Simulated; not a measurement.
# V_B in BP (F-43m), charge +1, part 2 of 2

Aim: the structure, spin and electronic states of V_B in BP (F-43m) with charge +1. The model is a cell of 54 host atoms with 1 B taken out.

Plane-wave PAW DFT, r2SCAN; relaxation and single points of a defect supercell at fixed charge in a uniform background.

So far: The starting structure; Relaxation, r2SCAN.

## (3) Single point

Level of this step: plane-wave PAW DFT, r2SCAN; single point of a charged defect supercell on the structure relaxed with r2SCAN; PAW set soft_1.

This run also reports how far each state near the gap is spread.

Input file qp1.point/input.yaml:

```yaml
crystal:
  checkpoint: "../qp1.relax.run"
  host: checkpoint
total_charge: 1
basis:
  ecutwfc: 500
  xc_grid: 2
hamiltonian:
  xc: r2scan
  pseudopotentials: { kind: paw, paw: { folder: soft_1 } }
kpoints:
  mp_grid: { grid: [2, 2, 2], shift: [0.5, 0.5, 0.5] }
scf:
  occupations: { method: fixed }
  max_iter: 100
output:
  forces: true
  eigenvalues: true
  charged_corrections:
    epsilon: 9.31
    static_epsilon: 9.42
    defect_position: [0.666667, 0.333333, 0.666667]
  eigenstates: { localisation: true }
  populations: true
  band_densities: [{ bands: [v1, v1] }, { bands: [c1, c1] }]
  write_density: true
  write_potential: true
  volumetric_format: npy
  elf: true
checkpoint:
  read: "../qp1.relax.run"
  write: "../qp1.point.run"
  compress: false
  write_wavefunctions: false
  write_every: 100000
```

Run with:

```bash
$ dft run input.yaml --threads 4 --pin off --max-ram 7536MiB --backend cpu --events-out ev --progress --plain --runs-dir out
```

Numbers of over 12 decimals in the logs are rounded to 6 here.

The program printed:

```text
[...]
crystal.checkpoint: the structure is that of <dir>, a `relax` run, at its step 5: its result, under r2scan at a charge of 1 e; 53 atoms read, 0 with a starting moment; crystal.structure_sha256 for this input is
[...]
Crystal: 53 atoms, lattice volume = 658.912 Å³
Basis set: ecut = 500 eV, 16625 PW (Γ), exchange–correlation on 144×144×144 points (8 copies of the dense FFT grid, shifted against one another)
Bands: 159, of which v1, the nominal top of the filled ones, is band 106 counted from 1 (105 counted from 0)
Symmetry: 1 space group operations
[...]
k-points: 4 of 8 (time reversal used)
[...]
SCF iter   1: F=—  HF=-24598.077418 eV  |F-HF|=—  |Δ(HF+E_count)|=         —  Δρ=7.44e-7  dr2=3.68e-9  dr2_τ=6.88e-11  ethr=5.49e-12  ⟨swp⟩=3.0  Hψ=1489  notcnv=0
[...]
SCF iter   2: F=-24598.077418 eV  HF=-24598.077418 eV  |F-HF|=8.04e-10  |Δ(HF+E_count)|=   1.25e-9  Δρ=4.75e-7  dr2=1.49e-9  dr2_τ=2.24e-11  ethr=1.73e-12  ⟨swp⟩=8.0  Hψ=2849  notcnv=0
SCF 1 converged in 2 iterations: F = -24598.077418 eV  dr2 = 1.49e-9
[...]
SCF converged after 2 iterations
Free energy (F): -24598.077418 eV
[...]
Internal energy: -24598.077418 eV  (E = F + TS)
E sigma→0 (E₀):  -24598.077418 eV
Fermi energy:    8.581865 eV
[...]
--- Forces (eV/Å), atoms counted from 1 ---
  atom   1  B      0.00049144    -0.00015303     0.00017041
  atom   2  P     -0.00044951     0.00769459     0.00323465
  [... 2 atoms left out ...]
  atom   5  B     -0.00683435     0.00507288    -0.00055501
  [... 16 atoms left out ...]
  atom  22  P      0.00120434     0.00190277     0.00211848
  [... 1 atom left out ...]
  atom  24  P     -0.00101965    -0.00270093     0.00217328
  atom  25  B      0.00472605    -0.00037305    -0.00466572
  [... 2 atoms left out ...]
  atom  28  P     -0.00120042     0.00185987    -0.00310212
  [... 6 atoms left out ...]
  atom  35  B      0.00046193    -0.00422321     0.00094772
  [... 1 atom left out ...]
  atom  37  B      0.00202999     0.00308780    -0.00487107
  [... 2 atoms left out ...]
  atom  40  P     -0.00092384    -0.00379046    -0.00072168
  [... 2 atoms left out ...]
  atom  43  B      0.00410296     0.00442804    -0.00064563
  [... 6 atoms left out ...]
  atom  50  B      0.00084252    -0.00393982     0.00480100
  [... 3 atoms left out ...]
  max |Σ_I F_I| component: 3.99e-3 eV/Å
--- Charged-cell corrections in eV (Makov–Payne, q = +1.000 e, ε = 9.310 of the electrons, 9.420 with the ions) ---
[...]
E_corr1          = +0.256686  (monopole, q²α_M/2εL)
  F Makov-Payne    = n/a  (the rows are of the electrons' constant alone; dft place-levels tells what screens the charge)
[...]
--- Band table (eV) ---
[...]
[... further k-points left out ...]
--- Löwdin populations: 53 sites ---
  site symbol       q [e]
     0      B      3.5901
     1      P      4.3021
  [... 2 atoms left out ...]
     4      B      3.5783
  [... 16 atoms left out ...]
    21      P      4.4608
  [... 1 atom left out ...]
    23      P      4.4786
    24      B      3.5784
  [... 2 atoms left out ...]
    27      P      4.4786
  [... 6 atoms left out ...]
    34      B      3.5784
  [... 1 atom left out ...]
    36      B      3.5784
  [... 2 atoms left out ...]
    39      P      4.4787
  [... 2 atoms left out ...]
    42      B      3.5825
  [... 6 atoms left out ...]
    49      B      3.5784
  [... 3 atoms left out ...]
  spilling = 0.008136 (of n_electrons = 212.000000)
--- Band densities, each state counted as filled ---
  window                                       electrons  max residual (eV)  cut levels
  bands: [v1, v1]                               2.000000             2.0e-9           0
  bands: [c1, c1]                               2.000000             1.9e-5           1
```

Run time: 27 s. Hardware: 4 threads of Arm Neoverse V1, shared host; peak memory 2.6 GiB; 1.8 min of CPU time.

States next to the filling edge at the first k-point, on the run's own zero (eigenstates.tsv). The participation number counts the atoms that a state is spread over, of 53; bands count from 0.

```csv
spin,band,energy (eV),occupation,participation,largest share on,share
both,100,7.152,2.00,45.6,P30,0.04
both,101,7.152,2.00,45.6,P42,0.04
both,102,7.222,2.00,41.3,P47,0.04
both,103,7.869,2.00,41.2,P40,0.05
both,104,7.869,2.00,41.2,P28,0.05
both,105,8.582,2.00,6.6,P22,0.36
both,106,9.165,0.00,9.2,P40,0.28
both,107,9.165,0.00,9.2,P28,0.26
both,108,10.438,0.00,51.4,P49,0.03
both,109,10.438,0.00,51.4,P53,0.03
both,110,10.452,0.00,51.4,P8,0.03
```

Under r2SCAN at the first k-point of a 2×2×2 shifted mesh, the highest filled state is spread over 7 of 53 atoms, and the lowest empty one, 0.58 eV above it, is spread over 9 of 53 atoms.

Valence electrons by atom (Löwdin), nearest atoms first, with the excess over far atoms of the same element, which can also hold differences between inequivalent host sites (the log counts sites from 0):

```
atom  distance from the centre (Å)  electrons  excess
 P24                          2.09      4.479   0.170
 P28                          2.10      4.479   0.170
 P40                          2.10      4.479   0.170
 P22                          2.14      4.461   0.152
 B25                          3.24      3.578  -0.012
 B37                          3.24      3.578  -0.012
 B35                          3.24      3.578  -0.012
 B43                          3.24      3.582  -0.008
```

Smooth density of the highest filled band in the ac plane at fractional y = 0.333, through the centre, with atoms of B within 0.45 Å of it.

Values in Å⁻³, 13 rows by 16 columns, each cell a mean:
```
0.002 0.001 0.001 0.002 0.005 0.005 0.004 0.004 0.006 0.009 0.011 0.005 0.002 0.001 0.003 0.005
0.001 0.000 0.001 0.001 0.002 0.002 0.001 0.006 0.029 0.039 0.015 0.003 0.001 0.001 0.002 0.002
0.001 0.000 0.000 0.001 0.002 0.001 0.000 0.003 0.019 0.043 0.031 0.008 0.001 0.001 0.002 0.001
0.008 0.005 0.002 0.004 0.006 0.004 0.003 0.003 0.006 0.009 0.012 0.010 0.008 0.003 0.002 0.004
0.010 0.016 0.012 0.011 0.017 0.009 0.009 0.010 0.027 0.024 0.008 0.009 0.026 0.031 0.009 0.012
0.008 0.005 0.011 0.011 0.012 0.006 0.005 0.008 0.021 0.052 0.027 0.008 0.022 0.054 0.025 0.008
0.008 0.003 0.002 0.003 0.004 0.002 0.001 0.005 0.007 0.014 0.018 0.006 0.005 0.016 0.013 0.004
0.008 0.003 0.001 0.001 0.001 0.001 0.000 0.001 0.004 0.007 0.009 0.003 0.001 0.001 0.001 0.005
0.006 0.005 0.003 0.002 0.003 0.002 0.001 0.001 0.003 0.007 0.009 0.005 0.001 0.001 0.003 0.005
0.005 0.007 0.010 0.007 0.004 0.003 0.001 0.002 0.006 0.014 0.016 0.008 0.002 0.002 0.003 0.005
0.001 0.002 0.007 0.013 0.008 0.002 0.001 0.001 0.006 0.013 0.010 0.004 0.001 0.001 0.001 0.001
0.001 0.000 0.001 0.005 0.009 0.004 0.002 0.002 0.002 0.010 0.015 0.005 0.001 0.000 0.000 0.001
0.003 0.001 0.000 0.002 0.006 0.006 0.007 0.007 0.007 0.007 0.012 0.010 0.002 0.000 0.001 0.002
```
Columns run along a (9.8 Å), rows up along c (9.8 Å). Atoms in or near the plane, at fractional coordinates: B at (0.00, 0.00), B at (0.00, 0.33), B at (0.00, 0.67), B at (0.33, 0.00), B at (0.33, 0.33), B at (0.33, 0.67), B at (0.67, 0.00), B at (0.67, 0.33).

Smooth density of the lowest empty band in the ac plane at fractional y = 0.333, through the centre, with atoms of B within 0.45 Å of it.

Values in Å⁻³, 13 rows by 16 columns, each cell a mean:
```
0.00 0.00 0.00 0.00 0.00 0.00 0.01 0.00 0.00 0.01 0.01 0.01 0.00 0.00 0.00 0.00
0.00 0.00 0.00 0.00 0.00 0.00 0.00 0.01 0.02 0.03 0.01 0.00 0.00 0.00 0.00 0.00
0.00 0.00 0.00 0.00 0.00 0.00 0.00 0.00 0.01 0.03 0.02 0.01 0.00 0.00 0.00 0.00
0.01 0.00 0.00 0.01 0.01 0.01 0.00 0.01 0.01 0.01 0.01 0.01 0.01 0.00 0.00 0.01
0.01 0.02 0.01 0.02 0.03 0.01 0.01 0.01 0.06 0.06 0.01 0.00 0.02 0.02 0.01 0.01
0.01 0.01 0.01 0.01 0.02 0.01 0.01 0.01 0.04 0.11 0.06 0.01 0.01 0.04 0.02 0.01
0.01 0.00 0.00 0.00 0.00 0.00 0.00 0.01 0.01 0.02 0.03 0.01 0.00 0.01 0.01 0.00
0.00 0.00 0.00 0.00 0.00 0.00 0.00 0.00 0.01 0.01 0.01 0.00 0.00 0.00 0.00 0.00
0.00 0.00 0.00 0.00 0.00 0.00 0.00 0.00 0.01 0.01 0.01 0.01 0.00 0.00 0.00 0.00
0.00 0.01 0.01 0.00 0.00 0.00 0.00 0.00 0.01 0.03 0.03 0.01 0.00 0.00 0.00 0.00
0.00 0.00 0.01 0.01 0.01 0.00 0.00 0.00 0.01 0.01 0.01 0.01 0.00 0.00 0.00 0.00
0.00 0.00 0.00 0.00 0.01 0.00 0.00 0.00 0.00 0.01 0.01 0.00 0.00 0.00 0.00 0.00
0.00 0.00 0.00 0.00 0.01 0.00 0.00 0.00 0.01 0.01 0.02 0.01 0.00 0.00 0.00 0.00
```
Columns run along a (9.8 Å), rows up along c (9.8 Å). Atoms in or near the plane, at fractional coordinates: B at (0.00, 0.00), B at (0.00, 0.33), B at (0.00, 0.67), B at (0.33, 0.00), B at (0.33, 0.33), B at (0.33, 0.67), B at (0.67, 0.00), B at (0.67, 0.33).

Electrostatic potential energy in the ac plane at fractional y = 0.333, through the centre, with atoms of B within 0.45 Å of it. With pseudopotentials it is smooth inside the atoms' cores, unlike the true potential.

Values in eV, 13 rows by 16 columns, each cell a mean:
```
-23  -4   0  -6  -3 -20 -14   2  -8  -3 -14 -21   1  -3  -4  -6
  7   8   3 -17 -10   5   7   7  -7 -12   4   7   8  -3 -19  -3
  8  11  10   5   1   6  11  12  10   6   8  11  12   9   3   2
-10   8  11   8 -12 -17   4  11  12  12  12  12  12  11   4 -19
-31  -4   4   2  -6 -29 -16   5   5  10  12  12  10   5   3 -16
  1   5   0 -19  -8   2   2   3 -12  -7   9  12  11  -2 -16  -3
  8  11   9  -1  -4   6  10   9   1  -5   5  11  12   8  -3  -3
  1  10  11   8  -4  -4   8  11   9   0  -7   6  11  11   5  -9
-30   0   7   6 -13 -32 -11   7   6  -2 -30 -23   5   7   4 -25
-10   0  -1 -15  -4  -7  -6   2 -13  -8  -3 -10   3  -7 -13  -1
  8  10   7  -9  -9   6  10   8  -4 -12   2   9  10   2 -13  -3
  7  11  11   8   1   4  10  11   9   3   2   9  11  10   5   0
-22   5   9   7 -15 -27  -3   8   8  -4 -29 -13   8   9   4 -25
```
Columns run along a (9.8 Å; values clipped at the 3rd and 97th percentile), rows up along c (9.8 Å). Atoms in or near the plane, at fractional coordinates: B at (0.00, 0.00), B at (0.00, 0.33), B at (0.00, 0.67), B at (0.33, 0.00), B at (0.33, 0.33), B at (0.33, 0.67), B at (0.67, 0.00), B at (0.67, 0.33).

From the caveats of place-levels on the r2SCAN run of this state at a 2×2×2 shifted mesh, each cut to its opening words:

- charge +1: its alignment with the host at atomic sites is doubtful: the mean over the far sites moves by -0.1962 eV from their farther parts to their nearer, more than [...]

## (4) Results

```
charge                                                                 : +1
total moment                                                           : none, the run has no spin polarisation
energy gained in the first finished relaxation of this state as set up : 1.46 eV, from the randomly displaced start
largest displacement from the ideal sites                              : 0.15 Å
atoms nearest to the centre                                            : P 2.09, P 2.10, P 2.10, P 2.14, B 3.24, B 3.24, B 3.24, B 3.24, B 3.25, B 3.25, B 3.25, B 3.25, B 3.25, B 3.25 Å
correction by place-levels, image charge and alignment (r2SCAN)        : -0.08 eV
highest filled state at the first k-point                              : spread over 7 of 53 atoms
lowest empty state at the first k-point                                : 0.58 eV above it, spread over 9 of 53 atoms
```

In words: At charge +1 the cell relaxes by 1.46 eV from its start (a figure that depends in part on that start) in its first finished relaxation; after the last one (r2SCAN) atoms stand up to 0.15 Å from the ideal sites; at the first k-point the highest filled state is spread over 7 of 53 atoms and the lowest empty one lies 0.58 eV above it. place-levels (r2SCAN) holds charge +1 at 0 μB (lowest) and 2 μB (0.48 eV over the lowest), and puts (+1/0) at 0.28 eV above the valence top, with a gap of 1.47 eV. The energy fell by 1.460 eV from the randomly displaced start; against the sites as typed, P22 ends farthest off, by 0.15 Å, once the mean shift is taken out. Against a neutral run at the same places, place-levels reads the difference in charge as narrow (1.35 Å where it is widest against the cell, wide from 1.38 Å); the carrier so read can be that of either run. Keep in mind: r2SCAN makes the gap too small and tends to spread out bound carriers.

[Logs are printed without paths, hosts, clocks, repeated set-up lines and the standing remarks that a program may print on its own settings, such as how far it seeks lower states.]

[Hosts, paths, dates, database ids (printed as entryN), source tags and the programs' standing remarks are cut or masked in the printed files.]

[A defect's name tells the site on which it was built; relaxed atoms can leave that site.]

[For some hosts the program warned that the k-mesh of the response run may be too coarse for force constants and the static dielectric constant; such warnings are not shown here.]
